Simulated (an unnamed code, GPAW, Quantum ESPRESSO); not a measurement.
# Simulated XPS, UPS and emission spectra of Mg3Sb2, part 3 of 8

Wanted: projected DOS of Mg3Sb2, weighted into photoemission and X-ray emission spectra, at several levels of theory.

unnamed code, Quantum ESPRESSO 7.5 and GPAW 26.7.0; DFT, PBE, plane-wave PAW, default files, scalar-relativistic (the session's first sound run).

So far. Step 3 (With spin–orbit coupling): The two runs differ clearly in the gap on the k-mesh: 0.0875 eV against 0.217 eV. Step 4 (With PBEsol): The two runs differ clearly in the least direct gap on the path: 1.11 eV against 1.17 eV.

The database entry behind the starting cell differs from later determinations by our own check (about 0.5 % long), so it need not match the best structure at ambient conditions.

### Step 5. A coarser DOS mesh

This step: DFT, PBE, plane-wave PAW, default files, scalar-relativistic (unnamed code).

A coarser mesh is cheaper; this run shows what it does to the DOS. The DOS is also smeared by Gaussians here, in place of tetrahedra.

input.yaml reads:

```yaml
crystal:
  lattice:
    - [4.582, 0.0, 0.0]
    - [-2.291, 3.9681284001, 0.0]
    - [0.0, 0.0, 7.244]
  atoms:
    - { symbol: Sb, position: [0.6666666667, 0.3333333333, 0.765] }
    - { symbol: Sb, position: [0.3333333333, 0.6666666667, 0.235] }
    - { symbol: Mg, position: [0.0, 0.0, 0.0] }
    - { symbol: Mg, position: [0.6666666667, 0.3333333333, 0.37] }
    - { symbol: Mg, position: [0.3333333333, 0.6666666667, 0.63] }
kpoints:
  mp_grid: { grid: [12, 12, 6] }
scf:
  occupations: { method: fermi_dirac, width: 0.05 }
  n_extra_bands: 14
hamiltonian:
  xc: pbe
  pseudopotentials: { kind: paw }
output:
  forces: true
  stress: true
  dos:
    projected: true
    de: 0.05
    e_range: [-30, 12]
    nscf_kmesh: { grid: [12, 12, 4] }
    method: { smearing: { sigma: 0.3, scheme: gaussian } }
```

On the command line:

```sh
> dft run input.yaml --threads 4 --pin off --max-ram 12288MiB --backend cpu --events-out ev --progress --plain --runs-dir out
```

Numbers of over 12 decimals in the logs are rounded to 6 here.

The program printed:

```text
[...]
Crystal: 5 atoms, lattice volume = 131.710 Å³
Basis set: ecut = 420 eV, 2599 PW (Γ), exchange–correlation on 64×64×100 points (8 copies of the dense FFT grid, shifted against one another)
Bands: 44, of which v1, the nominal top of the filled ones, is band 30 counted from 1 (29 counted from 0)
Symmetry: 12 space group operations
[...]
k-points: 100 of 864
[...]
SCF iter   1: F=—  HF=-18742.244873 eV  |F-HF|=—  |Δ(HF+E_count)|=         —  Δρ=1.93e-3  dr2=1.14e-2  ethr=1.77e-3  ⟨swp⟩=8.5  Hψ=22419  notcnv=0  defer=306
[...]
SCF iter   7: F=-18742.241018 eV  HF=-18742.241018 eV  |F-HF|=5.29e-9  |Δ(HF+E_count)|=   6.75e-7  Δρ=5.32e-6  dr2=7.75e-8  ethr=1.67e-10  ⟨swp⟩=11.9  Hψ=26793  notcnv=0
SCF 1 converged in 7 iterations: F = -18742.241018 eV  dr2 = 7.75e-8
[...]
SCF converged after 7 iterations
Free energy (F): -18742.241018 eV
[...]
Internal energy: -18742.240509 eV  (E = F + TS)
E sigma→0 (E₀):  -18742.240764 eV
Entropy (-TS):   -0.000509 eV (-0.102 meV/atom)
Fermi energy:    7.276788 eV
[...]
--- Forces (eV/Å), atoms counted from 1 ---
  atom   1  Sb     0.00000000    -0.00000000     0.47871052
  atom   2  Sb    -0.00000000     0.00000000    -0.47871052
  atom   3  Mg    -0.00000000     0.00000000     0.00000000
  atom   4  Mg    -0.00000000     0.00000000    -0.15257171
  atom   5  Mg    -0.00000000    -0.00000000     0.15257171
  max |Σ_I F_I| component: 2.78e-17 eV/Å
--- Stress (GPa, compression-positive) ---
        0.652624       0.000000      -0.000000
       -0.000000       0.652624      -0.000000
       -0.000000       0.000000       1.403735
  P = ⅓ Tr σ = 0.9030 GPa (9.030 kbar)
--- Band table (eV; the first three rows and the last of 100) ---
  k-point 0: bands = [... 26 lower, 6.1578, 6.8712, 6.8712, 7.1856, 8.3547, 8.5346, 10.3469, 10.3469, ... 10 higher]
  k-point 1: bands = [... 26 lower, 6.1994, 6.4482, 6.8246, 6.8246, 8.5923, 8.8993, 10.2235, 10.2235, ... 10 higher]
  k-point 2: bands = [... 26 lower, 6.3125, 6.3125, 6.7002, 6.7002, 8.8081, 9.2670, 10.0778, 10.0778, ... 10 higher]
  k-point 99: bands = [... 26 lower, 3.3881, 3.8952, 6.2484, 6.2484, 9.1420, 9.1420, 9.6831, 9.8498, ... 10 higher]
```

Elapsed: 8.4 s, on 4 threads of Intel Xeon Platinum 8375C at 2.90GHz (Ice Lake), shared host; peak memory 0.91 GiB; 32 s of CPU time.

This step gave:

| Quantity | Value |
| --- | --- |
| free energy | -18742.2410 eV |
| energy at zero smearing | -18742.2408 eV |
| smearing term TS | 5.09e-4 eV |
| Fermi energy | 7.277 eV |
| pressure | 0.9030 GPa |
| gap on the k-mesh | 0.2171 eV |

The DOS has structure finer than the step of the table below, so its rows give means over 1 eV, whole bins alone (the curve runs from -29.8 to 6.36 eV). Peaks (eV: height): total -28.1: 37.2; Sb 5p -4.1: 2.30, -1.3: 3.46; Sb 5s -8.9: 3.69; Mg 3s -9.2: 0.525, -4.1: 0.870, 1.3: 0.801, 2.5: 0.810; Mg 3p* 3.4: 2.94.

* holds the states left over by the projection beside any projected weight of its own. Table of DOS by E, zero at the valence-band maximum; means over each step; values in states/eV/cell:

```
E (eV)    total    Sb 5p    Sb 5s    Mg 3s   Mg 3p*    Sb 4d
   -29     1.07   1.9e-5        0   3.0e-4   3.8e-6     1.07
   -28     18.9   3.5e-4   2.3e-5  0.00495   6.4e-5     18.9
   -27   0.0403        0        0   9.4e-6        0   0.0403
   -26        0        0        0        0        0        0
   -25        0        0        0        0        0        0
   -24        0        0        0        0        0        0
   -23        0        0        0        0        0        0
   -22        0        0        0        0        0        0
   -21        0        0        0        0        0        0
   -20        0        0        0        0        0        0
   -19        0        0        0        0        0        0
   -18        0        0        0        0        0        0
   -17        0        0        0        0        0        0
   -16        0        0        0        0        0        0
   -15        0        0        0        0        0        0
   -14        0        0        0        0        0        0
   -13        0        0        0        0        0        0
   -12        0        0        0        0        0        0
   -11  0.00405   2.5e-5  0.00226  0.00176   6.1e-6        0
   -10    0.760   0.0126    0.495    0.251  0.00191        0
    -9     3.07   0.0449     2.63    0.366   0.0216   1.9e-4
    -8    0.170  0.00205    0.160  0.00630  0.00157        0
    -7        0        0        0        0        0        0
    -6        0   2.4e-5        0   1.2e-5        0        0
    -5    0.520    0.345   0.0105    0.161  0.00398   8.3e-5
    -4     2.72     1.87    0.134    0.681   0.0374   6.4e-4
    -3     2.31     1.75    0.123    0.358   0.0785   6.0e-4
    -2     3.05     2.60   0.0594    0.208    0.178   5.1e-4
    -1     3.05     2.76   0.0248   0.0943    0.176   2.6e-4
     0    0.488    0.353  0.00694   0.0885   0.0396   1.5e-4
     1     1.36    0.225   0.0448    0.709    0.385  0.00102
     2     2.45    0.293   0.0945    0.730     1.33   8.0e-4
     3     3.55    0.366   0.0719    0.623     2.48   6.9e-4
     4     3.27    0.302   0.0418    0.414     2.51   4.0e-4
     5     3.34    0.273   0.0302    0.375     2.66   2.9e-4
```

Maxima picked by a test of local sharpness, so broad peaks and shoulders can be missing; peaks within 0.45 eV of a curve's cut are left out. Valence peaks, by row:

```csv
photon energy (eV),binding energy (eV),height (% of the maximum within 13 eV),main shell,its share (%)
21.2,4.111,63,Sb 5p,95.32
21.2,1.311,100,Sb 5p,99.26
150,28.16,57.46,Sb 4d,99.82
150,8.961,100,Sb 5s,91.46
150,4.111,38.4,Mg 3s,45.83
150,1.361,33.6,Sb 5p,76.48
1487,28.16,2004,Sb 4d,100
1487,8.961,100,Sb 5s,94.58
1487,4.111,57.56,Sb 5p,78.14
1487,1.311,78.25,Sb 5p,95.01
5950,28.16,335.3,Sb 4d,99.99
5950,8.961,100,Sb 5s,97.95
5950,4.061,36.12,Sb 5p,77.93
5950,1.311,49.09,Sb 5p,95.24
9252,28.16,156.7,Sb 4d,99.98
9252,8.961,100,Sb 5s,98.58
9252,4.061,28.2,Sb 5p,74.48
9252,1.311,37,Sb 5p,94.29
```

Spectra as before, but with a recipe of its own (widths, and in some runs the light), which changes peak heights and what is resolved: Gaussian 0.1 eV, Lorentzian 0.05 eV plus 0.03 times the binding energy, linear light, analyser at 0°, Fermi edge at 300 K; some photon energies differ too.

### Step 6. The same cell in Quantum ESPRESSO

This step: DFT, PBE, plane waves, ultrasoft GBRV pseudopotentials, scalar-relativistic (Quantum ESPRESSO 7.5).

The main run's cell is run in Quantum ESPRESSO, with other potentials, to see which digits hang on the program.

scf.in reads:

```
&control
  calculation = 'scf'
  prefix = 'pes'
  outdir = './tmp'
  pseudo_dir = './pp'
  tprnfor = .true.
  tstress = .true.
/
&system
  ibrav = 0
  nat = 5
  ntyp = 2
  ecutwfc = 40.0
  ecutrho = 200.0
  occupations = 'smearing'
  nbnd = 44
  smearing = 'fd'
  degauss = 0.00367
/
&electrons
  conv_thr = 3e-08
  mixing_beta = 0.5
  electron_maxstep = 120
/
ATOMIC_SPECIES
Sb 121.7600 sb_pbe_v1.4.uspp.F.UPF
Mg 24.3050 mg_pbe_v1.4.uspp.F.UPF
CELL_PARAMETERS angstrom
 4.582000000 0.000000000 0.000000000
 -2.291000000 3.968128400 0.000000000
 0.000000000 0.000000000 7.244000000
ATOMIC_POSITIONS crystal
Sb 0.666666667 0.333333333 0.765000000
Sb 0.333333333 0.666666667 0.235000000
Mg 0.000000000 0.000000000 0.000000000
Mg 0.666666667 0.333333333 0.370000000
Mg 0.333333333 0.666666667 0.630000000
K_POINTS automatic
12 12 6 0 0 0
```

On the command line:

```sh
> OMP_NUM_THREADS=1 mpirun -n 4 pw.x -nk 4 -in scf.in > scf.out
```

The program printed:

```text
Program PWSCF v.7.5 starts

     This program is part of the open-source Quantum ESPRESSO suite
     for quantum simulation of materials; please cite
         "P. Giannozzi et al., J. Phys.:Condens. Matter 21 395502 (2009);
         "P. Giannozzi et al., J. Phys.:Condens. Matter 29 465901 (2017);
         "P. Giannozzi et al., J. Chem. Phys. 152 154105 (2020);
          URL
     in publications or presentations arising from this work. More details at

     Parallel version (MPI & OpenMP), running on       4 processor cores
     Number of MPI processes:                 4
     Threads/MPI process:                     1

     MPI processes distributed on     1 nodes
     331535 MiB available memory on the printing compute node when the environment starts

     Current dimensions of program PWSCF are:
     Max number of different atomic species (ntypx) = 10
     Max number of k-points (npk) =  40000
     Max angular momentum in pseudopotentials (lmaxx) =  4
     Message from routine setup:
     using ibrav=0 with symmetry is DISCOURAGED, use correct ibrav instead

     K-points division:     npool     =       4
     Subspace diagonalization in iterative solution of the eigenvalue problem:
     a serial algorithm will be used

     G-vector sticks info
     --------------------
     sticks:   dense  smooth     PW     G-vecs:    dense   smooth      PW
     Sum        1039     823    253                42643    30457    4841

     Using Slab Decomposition

     bravais-lattice index     =            0
     lattice parameter (alat)  =       8.6587  a.u.
     unit-cell volume          =     888.8241 (a.u.)^3
     number of atoms/cell      =            5
     number of atomic types    =            2
     number of electrons       =        60.00
     number of Kohn-Sham states=           44
     kinetic-energy cutoff     =      40.0000  Ry
     charge density cutoff     =     200.0000  Ry
     scf convergence threshold =      3.0E-08
     mixing beta               =       0.5000
     number of iterations used =            8  plain     mixing
     Exchange-correlation=  SLA  PW   PBX  PBC
                           (   1   4   3   4   0   0   0)

     celldm(1)=   8.658725  celldm(2)=   0.000000  celldm(3)=   0.000000
     celldm(4)=   0.000000  celldm(5)=   0.000000  celldm(6)=   0.000000

     crystal axes: (cart. coord. in units of alat)
               a(1) = (   1.000000   0.000000   0.000000 )
               a(2) = (  -0.500000   0.866025   0.000000 )
               a(3) = (   0.000000   0.000000   1.580969 )

     reciprocal axes: (cart. coord. in units 2 pi/alat)
               b(1) = (  1.000000  0.577350 -0.000000 )
               b(2) = (  0.000000  1.154701  0.000000 )
               b(3) = (  0.000000 -0.000000  0.632523 )

     PseudoPot. # 1 for Sb read from file:
     ./pp/sb_pbe_v1.4.uspp.F.UPF
     Pseudo is Ultrasoft + core correction, Zval = 15.0
     Generated by new atomic code, or converted to UPF format
     Using radial grid of  891 points,  6 beta functions with:
                l(1) =   0
                l(2) =   0
                l(3) =   1
                l(4) =   1
                l(5) =   2
                l(6) =   2
     Q(r) pseudized with  8 coefficients,  rinner =    1.350   1.350   1.350
                                                       1.350   1.350

     PseudoPot. # 2 for Mg read from file:
     ./pp/mg_pbe_v1.4.uspp.F.UPF
     Pseudo is Ultrasoft, Zval = 10.0
     Generated by new atomic code, or converted to UPF format
     Using radial grid of  821 points,  7 beta functions with:
                l(1) =   0
                l(2) =   0
                l(3) =   0
                l(4) =   1
                l(5) =   1
                l(6) =   2
                l(7) =   2
     Q(r) pseudized with  8 coefficients,  rinner =    1.200   1.200   1.200
                                                       1.200   1.200

     atomic species   valence    mass     pseudopotential
     Sb               15.00   121.76000     Sb( 1.00)
     Mg               10.00    24.30500     Mg( 1.00)

     12 Sym. Ops., with inversion, found

   Cartesian axes

     site n.     atom                  positions (alat units)
         1        Sb     tau(   1) = (   0.5000000   0.2886751   1.2094413  )
         2        Sb     tau(   2) = (  -0.0000000   0.5773503   0.3715277  )
         3        Mg     tau(   3) = (   0.0000000   0.0000000   0.0000000  )
         4        Mg     tau(   4) = (   0.5000000   0.2886751   0.5849585  )
         5        Mg     tau(   5) = (  -0.0000000   0.5773503   0.9960105  )

     number of k points=   100  Fermi-Dirac smearing, width (Ry)=  0.0037

     Number of k-points >= 100: set verbosity='high' to print them.

     Dense  grid:    42643 G-vectors     FFT dimensions: (  40,  40,  64)

     Smooth grid:    30457 G-vectors     FFT dimensions: (  36,  36,  60)

     Initial potential from superposition of free atoms

     starting charge      57.0993, renormalised to      60.0000
     Starting wfcs are   33 randomized atomic wfcs +   11 random wfcs

     Self-consistent Calculation

     iteration #  1     ecut=    40.00 Ry     beta= 0.50
     Davidson diagonalization with overlap
     ethr =  1.00E-02,  avg # of iterations =  7.1

     total energy              =    -745.70125309 Ry
     estimated scf accuracy    <       2.18396284 Ry

     iteration #  2     ecut=    40.00 Ry     beta= 0.50
     Davidson diagonalization with overlap
     ethr =  3.64E-03,  avg # of iterations =  2.0

     total energy              =    -745.98955875 Ry
     estimated scf accuracy    <       0.13118325 Ry

     iteration #  3     ecut=    40.00 Ry     beta= 0.50
     Davidson diagonalization with overlap
     ethr =  2.19E-04,  avg # of iterations =  3.8

     total energy              =    -746.00028514 Ry
     estimated scf accuracy    <       0.05524321 Ry

     iteration #  4     ecut=    40.00 Ry     beta= 0.50
     Davidson diagonalization with overlap
     ethr =  9.21E-05,  avg # of iterations =  2.8

     total energy              =    -746.01013634 Ry
     estimated scf accuracy    <       0.00854656 Ry

     iteration #  5     ecut=    40.00 Ry     beta= 0.50
     Davidson diagonalization with overlap
     ethr =  1.42E-05,  avg # of iterations =  3.3

     total energy              =    -746.01104538 Ry
     estimated scf accuracy    <       0.00047014 Ry

     iteration #  6     ecut=    40.00 Ry     beta= 0.50
     Davidson diagonalization with overlap
     ethr =  7.84E-07,  avg # of iterations =  3.8

     total energy              =    -746.01107413 Ry
     estimated scf accuracy    <       0.00000988 Ry

     iteration #  7     ecut=    40.00 Ry     beta= 0.50
     Davidson diagonalization with overlap
     ethr =  1.65E-08,  avg # of iterations =  2.0

     total energy              =    -746.01107532 Ry
     estimated scf accuracy    <       0.00000053 Ry

     iteration #  8     ecut=    40.00 Ry     beta= 0.50
     Davidson diagonalization with overlap
     ethr =  8.88E-10,  avg # of iterations =  2.0

     End of self-consistent calculation

     Number of k-points >= 100: set verbosity='high' to print the bands.

     the Fermi energy is     7.2202 ev

!    total energy              =    -746.01107542 Ry
     estimated scf accuracy    <       0.00000001 Ry
     smearing contrib. (-TS)   =      -0.00003721 Ry
     internal energy E=F+TS    =    -746.01103821 Ry

     The total energy is F=E-TS. E is the sum of the following terms:
     one-electron contribution =    -500.47325628 Ry
     hartree contribution      =     259.42278853 Ry
     xc contribution           =    -138.90570060 Ry
     ewald contribution        =    -366.05486986 Ry

     convergence has been achieved in   8 iterations

     Forces acting on atoms (cartesian axes, Ry/au):

     atom    1 type  1   force =     0.00000000   -0.00000000    0.01844977
     atom    2 type  1   force =    -0.00000000   -0.00000000   -0.01844977
     atom    3 type  2   force =     0.00000000    0.00000000    0.00000000
     atom    4 type  2   force =     0.00000000    0.00000000   -0.00582852
     atom    5 type  2   force =     0.00000000    0.00000000    0.00582852

     Total force =     0.027363     Total SCF correction =     0.000413

     Computing stress (Cartesian axis) and pressure

          total   stress  (Ry/bohr**3)                   (kbar)     P=        8.68
   0.00004180  -0.00000000  -0.00000000            6.15       -0.00       -0.00
   0.00000000   0.00004180  -0.00000000            0.00        6.15       -0.00
  -0.00000000  -0.00000000   0.00009334           -0.00       -0.00       13.73

     XML data file, charge density, pseudopotentials, collected wavefunctions

     Called by init_run:

     Called by electrons:

     Called by c_bands:

     Called by *egterg:

     Called by h_psi:

     General routines

     Parallel routines

=------------------------------------------------------------------------------=
   JOB DONE.
=------------------------------------------------------------------------------=
```

Hardware: 4 MPI ranks.

Numbers from this step:

```yaml
free_energy: -10149.9978 eV
fermi_energy: 7.220 eV
pressure: 0.868 GPa
gap_on_the_k_mesh: 0.2170 eV
```

The run ends at a pressure of 0.87 GPa, with forces up to 0.47 eV/Å.

(Continued in part 4 of 8.)

[Logs are printed without paths, hosts, clocks, repeated set-up lines and the standing remarks that a program may print on its own settings, such as how far it seeks lower states.]

[Hosts, paths, dates, database ids (printed as entryN), source tags and the programs' standing remarks are cut or masked in the printed files.]

[Maps of the electrostatic potential energy from the unnamed code leave out the sawtooth potential of an applied field or a dipole correction, so their vacuum need not be flat; work functions include it.]

[Peak lists hold at most the 14 tallest peaks of each spectrum; further lines can be left out.]
